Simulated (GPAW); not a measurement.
# Se K ELNES/XANES of Cu2Se (Fm-3m) from DFT

What does one-electron theory with a core hole give for the Se K edge of Cu2Se (Fm-3m)?

Program: GPAW 26.7.0. Level of theory: X-ray absorption from dipole matrix elements to empty bands, plane-wave PAW LDA. Results are calculated unless marked as measured.

## (1) The structure

Symmetry: Fm-3m, No. 225, cubic system. The conventional cell has a = 5.802 Å, b = 5.802 Å, c = 5.802 Å, α = 90.00°, β = 90.00°, γ = 90.00°. Se has 8 Cu at 2.51 Å nearest. Nearest to Cu lie 4 Se at 2.51 Å. Farther neighbours and most contacts between anions are not listed.

## (2) The field without a hole

The ground state comes first: it tells whether the system has a gap, which decides how the excited electron is treated.

Input file scf.py:

```python
import numpy as np
from ase import Atoms
from ase.parallel import parprint, paropen
from gpaw import GPAW, PW, FermiDirac, Mixer, MixerDif, setup_paths
from gpaw.test import gen
setup_paths.insert(0, '.')
gen('Se', name='nch1s', xcname='LDA', corehole=(1, 0, 0), write_xml=True)
from gpaw.mpi import world
world.barrier()

atoms = Atoms('SeCu2',
    cell=[[0, 2.901009, 2.901009],
     [2.901009, 0, 2.901009],
     [2.901009, 2.901009, 0]],
    scaled_positions=[[0, 0, 0],
     [0.25, 0.25, 0.25],
     [0.75, 0.75, 0.75]],
    pbc=True)
atoms.calc = calc = GPAW(legacy_gpaw=True, mode=PW(430), xc='LDA', setups={0: 'nch1s'},
    kpts={'size': (7, 7, 7), 'gamma': True}, occupations=FermiDirac(0.05),
    charge=0, mixer=Mixer(0.1, 5, 50), maxiter=150,
    convergence={'density': 0.0001}, txt='scf.txt')
energy = atoms.get_potential_energy() + calc.get_reference_energy()
ef = calc.get_fermi_level()
out = dict(energy=energy, fermi=ef, forces=atoms.get_forces().tolist())
parprint(f'all-electron energy {energy:.4f} eV, Fermi level {ef:.4f} eV')
ev = np.array([[calc.get_eigenvalues(k, s) for k in range(len(calc.get_ibz_k_points()))] for s in range(calc.get_number_of_spins())])
out['homo'], out['lumo'], out['counts'] = ev[ev < ef].max(), ev[ev > ef].min(), sorted(set((ev < ef).sum((0, 2)).tolist()))
out['filled'] = (ev[:, 0] < ef).sum(1).tolist()
import json
with paropen('out.json', 'w') as f:
    json.dump(out, f)
```

On the command line:

```
$ OMP_NUM_THREADS=1 mpirun -n 4 gpaw python scf.py
```

Numbers of over 12 decimals in the logs are rounded to 6 here.

The program printed:

```text
Input parameters:
  convergence: {density: 0.0001}
  kpts: {gamma: True,
         size: (7, 7, 7)}
  maxiter: 150
  mixer: {backend: pulay,
          beta: 0.1,
          method: separate,
          nmaxold: 5,
          weight: 50}
  mode: {ecut: 430.0,
         name: pw}
  occupations: {fixmagmom: False,
                name: fermi-dirac,
                width: 0.05}
  setups: {0: nch1s}

Initialize ...

[... PAW data sets ...]

Reference energy: -155919.367729  # eV

Spin-paired calculation

[... convergence settings ...]
Symmetries present (total): 48
  [... symmetry matrices ...]

343 k-points: 7 x 7 x 7 Monkhorst-Pack grid
20 k-points in the irreducible part of the Brillouin zone
       k-points in crystal coordinates                weights
   0:     0.00000000    0.00000000    0.00000000          1/343
   1:     0.14285714    0.14285714    0.00000000          6/343
   2:     0.14285714    0.14285714    0.14285714          8/343
   3:     0.28571429    0.14285714    0.14285714         12/343
   4:     0.28571429    0.28571429    0.00000000          6/343
   5:     0.28571429    0.28571429    0.14285714         24/343
   6:     0.28571429    0.28571429    0.28571429          8/343
   7:     0.42857143   -0.28571429   -0.28571429         12/343
   8:     0.42857143    0.28571429   -0.42857143         48/343
   9:     0.42857143    0.28571429   -0.28571429         24/343
          ...
  19:     0.42857143    0.42857143    0.42857143          8/343

Wave functions: Plane wave expansion
  Cutoff energy: 430.000 eV
  Number of coefficients (min, max): 965, 999
  Pulay-stress correction: 0.000000 eV/Ang^3 (de/decut=0.000000)
  Using FFTW library
  Wavefunction extrapolation:
    Improved wavefunction reuse through dual PAW basis

Occupation numbers: Fermi-Dirac:
  width: 0.0500  # eV

Eigensolver
   Davidson(niter=2)

Densities:
  Coarse grid: 20*20*20 grid
  Fine grid: 40*40*40 grid
  Total Charge: 0.000000

Density mixing:
  Method: separate
  Backend: pulay
  Linear mixing parameter: 0.1
  old densities: 5
  Width of damping distribution: 1.1
  Damping of long wavelength oscillations: 50

[... Hamiltonian set-up ...]
Number of atoms: 3
Number of atomic orbitals: 22
Number of bands in calculation: 21
Number of valence electrons: 28
Bands to converge: occupied

... initialized

Initializing position-dependent things.

Density initialized from atomic densities
Creating initial wave functions:
  21 bands from LCAO basis set

                     Cu

            Cu

       Se

Atomic positions and initial magnetic moments

Positions:
   0 Se     0.000000    0.000000    0.000000    ( 0.0000,  0.0000,  0.0000)
   1 Cu     1.450505    1.450505    1.450505    ( 0.0000,  0.0000,  0.0000)
   2 Cu     4.351514    4.351514    4.351514    ( 0.0000,  0.0000,  0.0000)

Unit cell:
           periodic     x           y           z      points  spacing
  1. axis:    yes    0.000000    2.901009    2.901009    20     0.1675
  2. axis:    yes    2.901009    0.000000    2.901009    20     0.1675
  3. axis:    yes    2.901009    2.901009    0.000000    20     0.1675

  Lengths:   4.102646   4.102646   4.102646
  Angles:   60.000000  60.000000  60.000000

Effective grid spacing dv^(1/3) = 0.1828

iter:   1   -14.163542
iter:   2   -13.480680   -1.47  -1.38
iter:   3   -13.201589   -1.20  -1.53
iter:   4   -13.230610   -1.94  -1.73
iter:   5   -13.167572   -2.48  -1.77
iter:   6   -13.171856   -1.99  -2.30
iter:   7   -13.155344   -3.22  -2.35
iter:   8   -13.153207   -3.39  -2.79
iter:   9   -13.153224c  -5.09  -3.55
iter:  10   -13.153281c  -5.35  -3.68
iter:  11   -13.153234c  -5.61  -3.83
iter:  12   -13.153237c  -7.46c -4.55c

Converged after 12 iterations.

Dipole moment: (-0.000000, -0.000000, -0.000000) |e|*Ang

Energy contributions relative to reference atoms: (reference = -155919.367729)

Kinetic:         -5.069989
Potential:       +2.713491
External:        +0.000000
XC:             -10.916390
Entropy (-ST):   -0.004021
Local:           +0.121661
SIC:             +0.000000
--------------------------
Free energy:    -13.155247
Extrapolated:   -13.153237

Showing only first 2 kpts
 Kpt  Band  Eigenvalues  Occupancy
  0    12      7.15679    0.34894
  0    13      7.15679    0.34894
  0    14      7.15679    0.34894
  0    15     10.21505    0.00000

  1    12      6.55355    1.99995
  1    13      6.55355    1.99995
  1    14      7.95839    0.00000
  1    15      9.46583    0.00000

Fermi level: 7.07908

No gap
No difference between direct/indirect transitions

Forces in eV/Ang:
  0 Se    0.00000    0.00000   -0.00000
  1 Cu    0.00000    0.00000   -0.00000
  2 Cu   -0.00000   -0.00000    0.00000
Scalar-relativistic atomic LDA calculation for Se (Selenium, Z=34)
Core hole in 1s state (1s occupation: 2.0)
600 radial gridpoints.
|------------------------------------------------|
|------------------------------------------------|
[... the atom generator's iteration count ...]

Energy contributions:
-------------------------
Kinetic:    +2473.673807
XC:           -84.568572
Potential:  -4815.191637
-------------------------
Total:      -2426.086403

state      eigenvalue         ekin         rmax
-----------------------------------------------
1s^2.0 :  -458.454063   585.610500        0.029
2s^2.0 :   -58.944272   113.958427        0.165
2p^6.0 :   -51.926385   111.024402        0.132
3s^2.0 :    -7.811225    26.858720        0.503
3p^6.0 :    -5.612216    24.321149        0.500
3d^10.0:    -1.962010    19.216000        0.451
4s^2.0 :    -0.642093     3.714776        1.502
4p^4.0 :    -0.244602     2.288913        1.798
-----------------------------------------------
(units: Bohr and Hartree)

Generating PAW setup
Kinetic energy of the core from tauc = 2487.595922
Cutoffs:
rc(s)=1.600
rc(p)=1.900
rc(d)=1.600
rc(vbar)=1.440
rc(comp)=1.600
rc(nct)=1.900

Kinetic energy of the core states: 2457.088603
Charge: 0.0
Core electrons: 28.0
Valence electrons: 6.0
Pseudo-core charge: 1.089569
Shape function alpha=3.906
Pseudo-electron charge 7.390631
state    eigenvalue         norm
--------------------------------
4s(2) :    -0.642093     1.095786
*s    :     0.357907
4p(4) :    -0.244602     1.027373
*p    :     0.755398
*d    :     0.000000
--------------------------------

Diagonalizing with gridspacing h=0.050

state   all-electron     PAW
-------------------------------
4s:      -0.642093    -0.642657
4p:      -0.244602    -0.244988
*d:                    0.040490
*f:                    0.073581
-------------------------------
all-electron energy -155932.5210 eV, Fermi level 7.0791 eV
```

The job ended after 3.8 s (4 MPI ranks of Arm Neoverse V2, shared host; peak memory 0.17 GiB; 15 s of CPU time).

The mesh shows no gap, so the system is treated as a metal and the core electron is put at the Fermi level (neutral cell).

## (3) Spectrum without a core hole, Se atom 1

Without a hole the spectrum is the empty density of states of the right symmetry on the absorber, weighted by matrix elements. It needs only the small cell and serves as the baseline. The data set with a hole of occupation 0 only carries the core orbital.

The absorber has 8 Cu at 2.51 Å (cubic, site symmetry m-3m).

Input file xas.py:

```python
import numpy as np
from ase import Atoms
from ase.parallel import parprint, paropen
from gpaw import GPAW, PW, FermiDirac, Mixer, MixerDif, setup_paths
from gpaw.test import gen
setup_paths.insert(0, '.')
gen('Se', name='nch1s', xcname='LDA', corehole=(1, 0, 0), write_xml=True)
from gpaw.mpi import world
world.barrier()

atoms = Atoms('SeCu2',
    cell=[[0, 2.901009, 2.901009],
     [2.901009, 0, 2.901009],
     [2.901009, 2.901009, 0]],
    scaled_positions=[[0, 0, 0],
     [0.25, 0.25, 0.25],
     [0.75, 0.75, 0.75]],
    pbc=True)
atoms.calc = calc = GPAW(legacy_gpaw=True, mode=PW(430), xc='LDA', setups={0: 'nch1s'},
    kpts={'size': (10, 10, 10), 'gamma': True}, occupations=FermiDirac(0.1),
    charge=0, mixer=Mixer(0.1, 5, 50), maxiter=150,
    convergence={'density': 0.0001}, txt='scf.txt')
energy = atoms.get_potential_energy() + calc.get_reference_energy()
ef = calc.get_fermi_level()
out = dict(energy=energy, fermi=ef, forces=atoms.get_forces().tolist())
parprint(f'all-electron energy {energy:.4f} eV, Fermi level {ef:.4f} eV')
ev = np.array([[calc.get_eigenvalues(k, s) for k in range(len(calc.get_ibz_k_points()))] for s in range(calc.get_number_of_spins())])
out['homo'], out['lumo'], out['counts'] = ev[ev < ef].max(), ev[ev > ef].min(), sorted(set((ev < ef).sum((0, 2)).tolist()))
out['filled'] = (ev[:, 0] < ef).sum(1).tolist()

from ase.units import Ha
from gpaw.xas import dipole_matrix_elements
nb = int(calc.get_number_of_electrons() / 2) + 32
top = nb
nscf = calc.fixed_density(kpts={'size': (8, 8, 8), 'gamma': True},
    convergence={'eigenstates': 1.0}, txt='nscf.txt')
nscf.diagonalize_full_hamiltonian(nbands=nb)
cell = atoms.cell.array
ops = [cell.T @ U.T @ np.linalg.inv(cell.T) for U in nscf.wfs.kd.symmetry.op_scc]
E = np.arange(-25, 34, 0.1)
fwhm = np.interp(E, [4, 25], [2.33, 3.5])
Y, X, zero, highest = 0, 0, 1e9, 1e9
for spin in range(nscf.get_number_of_spins()):
    wfs = nscf.wfs
    A = dipole_matrix_elements(wfs.setups[0])
    eps = np.zeros((wfs.kd.nibzkpts, nb))
    d = np.zeros((3, A.shape[1], wfs.kd.nibzkpts, nb), complex)
    for kpt in wfs.kpt_u:
        if kpt.s == spin and 0 in kpt.P_ani:
            eps[kpt.k] = kpt.eps_n * Ha
            d[:, :, kpt.k] = (kpt.weight * wfs.nspins / 2) ** 0.5 * np.inner(A, kpt.P_ani[0])
    world.sum(eps)
    world.sum(d)
    T = np.einsum('amkn,bmkn->abkn', d, d.conj()).real
    T = sum(np.einsum('ai,ijkn,bj->abkn', R, T, R) for R in ops) / len(ops)
    empty = eps > ef
    zero, highest = min(zero, eps[empty].min()), min(highest, eps[:, top - 1].min())
    lines = [(eps, T, empty)] if spin == 0 else lines + [(eps, T, empty)]
for eps, T, empty in lines:
    f = np.einsum('aakn->akn', T).reshape(3, -1)
    x = eps.ravel() - zero
    w = np.interp(x, E, fwhm) / 2.35482
    g = np.exp(-0.5 * ((E[:, None] - x) / w) ** 2) / (w * (2 * np.pi) ** 0.5)
    Y = Y + (f * empty.ravel()) @ g.T
    X = X + (f * ~empty.ravel()) @ g.T
out.update(E=E.round(2).tolist(), xas=Y.tolist(), xes=X.tolist(), zero=zero, valid=highest - zero, nk=len(eps), nb=nb)
for i in range(0, len(E), 10):
    parprint(f'{E[i]:7.2f}', *(f'{v:10.3e}' for v in Y[:, i]))
import json
with paropen('out.json', 'w') as f:
    json.dump(out, f)
```

On the command line:

```
$ OMP_NUM_THREADS=1 mpirun -n 4 gpaw python xas.py
```

The program printed:

```text
Input parameters:
  convergence: {density: 0.0001}
  kpts: {gamma: True,
         size: (10, 10, 10)}
  maxiter: 150
  mixer: {backend: pulay,
          beta: 0.1,
          method: separate,
          nmaxold: 5,
          weight: 50}
  mode: {ecut: 430.0,
         name: pw}
  occupations: {fixmagmom: False,
                name: fermi-dirac,
                width: 0.1}
  setups: {0: nch1s}

Initialize ...

[...]
*p    :     0.755398
*d    :     0.000000
--------------------------------

Diagonalizing with gridspacing h=0.050

state   all-electron     PAW
-------------------------------
4s:      -0.642093    -0.642657
4p:      -0.244602    -0.244988
*d:                    0.040490
*f:                    0.073581
-------------------------------
all-electron energy -155932.5329 eV, Fermi level 7.1075 eV
[...]
32.00  9.301e-08  9.301e-08  9.301e-08
  33.00  9.541e-08  9.541e-08  9.541e-08
[key lines of the parts left out:]
Converged after 13 iterations.
Dipole moment: (-0.000000, 0.000000, 0.000000) |e|*Ang
Free energy:    -13.170735
Fermi level: 7.10746
```

Run time: 21 s. Hardware: 4 MPI ranks; peak memory 0.3 GiB; 85 s of CPU time.

The Se K spectrum, Se atom 1, no core hole (energy from the lowest empty level; intensity scaled to a mean of 1 over the first 20 eV):

```
E (eV)  intensity
  -2.0       0.01
  -1.0       0.06
   0.0       0.24
   1.0       0.51
   2.0       0.72
   3.0       1.06
   4.0       1.61
   5.0       1.82
   6.0       1.76
   7.0       1.57
   8.0       1.31
   9.0       1.00
  10.0       0.75
  11.0       0.62
  12.0       0.73
  13.0       0.93
  14.0       0.99
  15.0       0.94
  16.0       0.89
  17.0       0.80
  18.0       0.70
  19.0       0.68
  20.0       0.72
  21.0       0.74
  22.0       0.75
  23.0       0.77
  24.0       0.83
  25.0       0.85
  26.0       0.78
  27.0       0.66
  28.0       0.62
  29.0       0.69
  30.0       0.79
  31.0       0.83
  32.0       0.82
```

Main maxima below 30 eV (height): 5.0 eV (1.82), 13.8 eV (0.99) and 24.8 eV (0.85). A K edge sees empty p states on the absorber.

The same matrix elements for filled bands give the Se K emission of Se atom 1 (ground-state approximation; energy from the lowest empty level, largest value 1):

| E (eV) | emission |
| --- | --- |
| -24.00 | 0.00 |
| -23.25 | 0.00 |
| -22.50 | 0.00 |
| -21.75 | 0.00 |
| -21.00 | 0.00 |
| -20.25 | 0.00 |
| -19.50 | 0.00 |
| -18.75 | 0.00 |
| -18.00 | 0.00 |
| -17.25 | 0.00 |
| -16.50 | 0.00 |
| -15.75 | 0.00 |
| -15.00 | 0.00 |
| -14.25 | 0.00 |
| -13.50 | 0.00 |
| -12.75 | 0.00 |
| -12.00 | 0.00 |
| -11.25 | 0.00 |
| -10.50 | 0.00 |
| -9.75 | 0.01 |
| -9.00 | 0.04 |
| -8.25 | 0.16 |
| -7.50 | 0.40 |
| -6.75 | 0.70 |
| -6.00 | 0.95 |
| -5.25 | 0.96 |
| -4.50 | 0.66 |
| -3.75 | 0.31 |
| -3.00 | 0.19 |
| -2.25 | 0.25 |
| -1.50 | 0.35 |
| -0.75 | 0.33 |
| 0.00 | 0.21 |
| 0.75 | 0.09 |
| 1.50 | 0.02 |
| 2.25 | 0.00 |
| 3.00 | 0.00 |

Emission maxima: -5.6 eV (1.00) and -1.2 eV (0.36).

## (4) Supercell without a hole, the energy reference

The photon energy needs a difference of total energies, so the cell and mesh of the coming hole run are first run without a hole.

Edit scf.py of step 2 so:

```diff
@@ -10,12 +10,27 @@
 
-atoms = Atoms('SeCu2',
-    cell=[[0, 2.901009, 2.901009],
-     [2.901009, 0, 2.901009],
-     [2.901009, 2.901009, 0]],
+atoms = Atoms('Se6Cu12',
+    cell=[[2.901009, 5.802018, 2.901009],
+     [5.802018, -2.901009, -2.901009],
+     [-2.901009, 5.802018, -2.901009]],
     scaled_positions=[[0, 0, 0],
-     [0.25, 0.25, 0.25],
-     [0.75, 0.75, 0.75]],
+     [0.5, 0.33333333, 0.16666667],
+     [0, 0.66666667, 0.33333333],
+     [0, 0.33333333, 0.66666667],
+     [0.5, 0.66666667, 0.83333333],
+     [0.5, 0, 0.5],
+     [0.375, 0, 0.875],
+     [0.875, 0.33333333, 0.04166667],
+     [0.375, 0.66666667, 0.20833333],
+     [0.375, 0.33333333, 0.54166667],
+     [0.875, 0.66666667, 0.70833333],
+     [0.875, 0, 0.375],
+     [0.125, 0, 0.625],
+     [0.625, 0.33333333, 0.79166667],
+     [0.125, 0.66666667, 0.95833333],
+     [0.125, 0.33333333, 0.29166667],
+     [0.625, 0.66666667, 0.45833333],
+     [0.625, 0, 0.125]],
     pbc=True)
 atoms.calc = calc = GPAW(legacy_gpaw=True, mode=PW(430), xc='LDA', setups={0: 'nch1s'},
-    kpts={'size': (7, 7, 7), 'gamma': True}, occupations=FermiDirac(0.05),
+    kpts={'size': (4, 4, 4), 'gamma': True}, occupations=FermiDirac(0.1),
     charge=0, mixer=Mixer(0.1, 5, 50), maxiter=150,
```

On the command line:

```
$ OMP_NUM_THREADS=1 mpirun -n 4 gpaw python scf.py
```

The program printed:

```text
Input parameters:
  convergence: {density: 0.0001}
  kpts: {gamma: True,
         size: (4, 4, 4)}
  maxiter: 150
  mixer: {backend: pulay,
          beta: 0.1,
          method: separate,
          nmaxold: 5,
          weight: 50}
  mode: {ecut: 430.0,
         name: pw}
  occupations: {fixmagmom: False,
                name: fermi-dirac,
                width: 0.1}
  setups: {0: nch1s}

Initialize ...

[...]
4s(2) :    -0.642093     1.095786
*s    :     0.357907
4p(4) :    -0.244602     1.027373
*p    :     0.755398
*d    :     0.000000
--------------------------------

Diagonalizing with gridspacing h=0.050

state   all-electron     PAW
-------------------------------
4s:      -0.642093    -0.642657
4p:      -0.244602    -0.244988
*d:                    0.040490
*f:                    0.073581
-------------------------------
all-electron energy -935595.1871 eV, Fermi level 7.0826 eV
[key lines of the parts left out:]
Converged after 15 iterations.
Dipole moment: (0.000000, 0.000000, 0.000000) |e|*Ang
Free energy:    -79.015445
Fermi level: 7.08258
```

Elapsed: 1.9 min, on 4 MPI ranks; peak memory 0.42 GiB.

Reference energy: -935595.187 eV with the cores included.

(Continued in part 2 of 3.)

[Banner, clock and machine lines of the logs are left out without a mark of their own.]

[Logs are printed without paths, hosts, clocks, repeated set-up lines and the standing remarks that a program may print on its own settings, such as how far it seeks lower states.]

[Hosts, paths, dates, database ids (printed as entryN), source tags and the programs' standing remarks are cut or masked in the printed files.]

[Lists of maxima count a maximum above −3 eV only where it reaches 4 % of the highest in the window and stands out from its surroundings by 2 % of it (1.5 % where it reaches 55 %); shoulders and weaker maxima are passed over, and of the rest the first, up to two pre-edge ones and the few strongest are named.]
